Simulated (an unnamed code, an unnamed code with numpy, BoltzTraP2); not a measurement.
# What limits the mobility in BP, part 2 of 2

Wanted: Fröhlich constants, polaron energies and a first estimate of mobilities in BP.

unnamed code; DFT LDA, scalar-relativistic, plane waves, PAW.

So far, mean eps_0 (ions relaxed, fixed cell): step 5 (linear response at Γ) 9.32.

### 6. Polaron and mobility models (continued)

Parabolic valleys; elastic rates added, polar scattering with in-scattering (Rode's ladder). Holes at 300 K, model:

```
n = N_ionised (cm^-3)  mobility (cm²/Vs)  |S| (uV/K)  conductivity (S/cm)  power factor (uW/cm K²)
              1.00e15               3160        1054                0.506                    0.562
              1.00e16               2600         872                 4.16                     3.16
              1.00e17               1540         705                 24.6                     12.2
              1.00e18                611         543                 97.9                     28.8
              1.00e19                253         349                  405                     49.2
              1.00e20                152         144                 2430                     50.3
```

Isotropic Froehlich model, one effective LO mode; binding, v, w, mass and radius near 0 K, while the mobility takes v and w at 300 K. Polarons, by row:

```
 carrier  Froehlich alpha  alpha hw (meV)  Feynman binding energy (meV)     v     w  model mass v²/w² (band masses)  radius (Å)  Hellwarth mobility at 300 K (cm²/Vs)
electron           0.0103            1.03                          1.03  2.95  2.95                               1         250                                 27600
    hole           0.0117            1.16                          1.16  2.95  2.95                               1         208                                 22200
```

300 K, model. Table of mobility by carriers; values in cm²/Vs:

```
carriers (cm^-3)  electron, mobility  hole, mobility
          1.0e15                3530            3160
          1.0e16                2870            2600
          1.0e17                1660            1540
          1.0e18                 663             611
          1.0e19                 299             253
          1.0e20                 231             152
```

Models at n = N_ionised = 1e16 cm^-3; no intervalley or optical deformation scattering. The electron mobility by temperature; values in cm²/Vs:

```
temperature (K)  Hellwarth polaron  acoustic  polar optical  impurity  total
            100              2.2e7     21000          2.0e8     11000   5530
            150              7.0e5     11400          4.6e6     17500   5070
            200              1.3e5      7410          6.8e5     24700   4250
            300              27600      4030          92500     40400   2870
            400              13000      2620          31600     57700   2000
            500               8410      1880          16000     76400   1480
            700               5110      1130           7180     1.2e5    916
```

Models at n = N_ionised = 1e16 cm^-3; no intervalley or optical deformation scattering. The hole mobility by temperature; values in cm²/Vs:

```
temperature (K)  Hellwarth polaron  acoustic  polar optical  impurity  total
            100              1.8e7     18800          1.6e8     10800   5210
            150              5.6e5     10200          3.7e6     17300   4710
            200              1.1e5      6640          5.4e5     24400   3920
            300              22200      3620          74000     40100   2600
            400              10500      2350          25300     57500   1800
            500               6770      1680          12800     76200   1320
            700               4110      1010           5740     1.2e5    811
```

Formulas: α = (e²/4πε₀ħ)(1/ε∞ − 1/ε₀)√(m/2ħω) with the density-of-states mass of one valley; Feynman's variational v and w at temperature (Ōsaka), with Hellwarth's mobility on the conductivity mass; acoustic rate ∝ D² kT g(E)/C; Brooks–Herring impurities; elastic rates added at each energy, and the polar term solved with its in-scattering on Rode's ladder of energies E ± ħω; hydrogenic level 13.6 eV · m/ε₀² on the conductivity mass. The relaxation-time rows were computed again from the same inputs, since a first pass had left out the in-scattering and read low.

The models took:

| Quantity | Value |
| --- | --- |
| masses from | DFT LDA, scalar-relativistic, plane waves, PAW  |
| coupling from | DFT LDA, scalar-relativistic, plane waves, PAW  |
| ε∞ | 9.197  |
| ε static | 9.317  |
| LO energy | 99.19 meV, effective (Hellwarth-Biaggio B) |
| longitudinal modulus | 373.4 GPa |
| potential reference | electrostatic potential at the nuclei  |
| electron DOS mass | 0.396 m_e, one valley and band |
| electron conductivity mass | 0.309 m_e |
| electron valleys or bands | 6  |
| electron deformation potential | 8.57 eV (0.5 at least) |
| hole DOS mass | 0.505 m_e, one valley and band |
| hole conductivity mass | 0.34 m_e |
| hole valleys or bands | 3  |
| hole deformation potential | 7.19 eV (0.5 at least) |

### 7. Results

```
electron polaron                           : α = 0.0103, binding 1.03 meV, Hellwarth mobility (polar modes) 27600 cm²/Vs at 300 K
hole polaron                               : α = 0.0117, binding 1.16 meV, Hellwarth mobility (polar modes) 22200 cm²/Vs at 300 K
electron mobility, model, 300 K, 1e17 cm⁻³ : 1660 cm²/Vs
hole mobility, model, 300 K, 1e17 cm⁻³     : 1540 cm²/Vs
electron hydrogenic level                  : 48.4 meV, effective-mass donor or acceptor, conductivity mass and static constant
electron bohr radius                       : 16 Å
hole hydrogenic level                      : 53.2 meV, effective-mass donor or acceptor, conductivity mass and static constant
hole bohr radius                           : 14.5 Å
Fröhlich estimate of the gap shift         : -2.2 meV, zero-point, weak-coupling estimate
Wannier exciton binding                    : 26, 25.4 meV, with eps_inf and with eps_static
```

In words: The relaxation-time mobilities include in-scattering, computed again from the inputs after a first pass without it. Both carriers couple weakly to the polar modes (α under 1), and a band picture holds. Two models stand side by side: the polaron model dresses the carrier and counts polar modes alone, while the relaxation-time model keeps the bare mass and adds acoustic and impurity scattering, so their mobilities need not agree. Hellwarth's formula also reads low where kT is well under the phonon energy, by about 3kT/2ħω. For electrons at 300 K and 1e16 cm⁻³ the acoustic scattering limits the model's mobility. For holes at 300 K and 1e16 cm⁻³ the acoustic scattering limits the model's mobility. These are closed-form models on parabolic, isotropic bands, good for trends. They leave out intervalley, optical deformation and piezoelectric scattering, so where polar coupling is weak the mobilities can be several times too high, for holes up to ten times. Semilocal functionals usually give gaps that are too small, and light masses that are too light along with them. The cell is held at the given size, where this functional leaves a pressure of -5.2 GPa; gaps, masses and elastic constants belong to that cell. Without spin–orbit coupling the valence top is threefold; the coupling would split off one band and change the heavy-hole masses.

Computed beside measured:

```
                                      quantity  measured           LDA
Raman mode, TO at Gamma (T2), ambient … (cm⁻¹)       794  795 (+0.1 %)
```

Measured values from arxiv:1505.05714 (2015).

How well it matches: The Raman mode is off by +0.1 %: good agreement. The grades are ours: good and fair within 3 and 7 % for the Raman mode. Zero-point motion and thermal motion (measured at up to 300 K) are not in the computed Raman mode.

Measured cost of this study's runs, whether or not they are used above (unnamed code, LDA, BP, 2 atoms, k-mesh 10×10×10, cutoff 420 eV), all on 4 threads of Arm Neoverse V2, shared host:

| run | wall time |
| --- | --- |
| SCF | 0.95 s |
| SCF and states at listed k-points, from a saved state | 0.91 s |
| DFPT phonons | 6.4 s |

[Launcher and loader lines and one remark on files are left out of these logs.]

[Logs are printed without paths, hosts, clocks, repeated set-up lines and the standing remarks that a program may print on its own settings, such as how far it seeks lower states.]

[Hosts, paths, dates, database ids (printed as entryN), source tags and the programs' standing remarks are cut or masked in the printed files.]
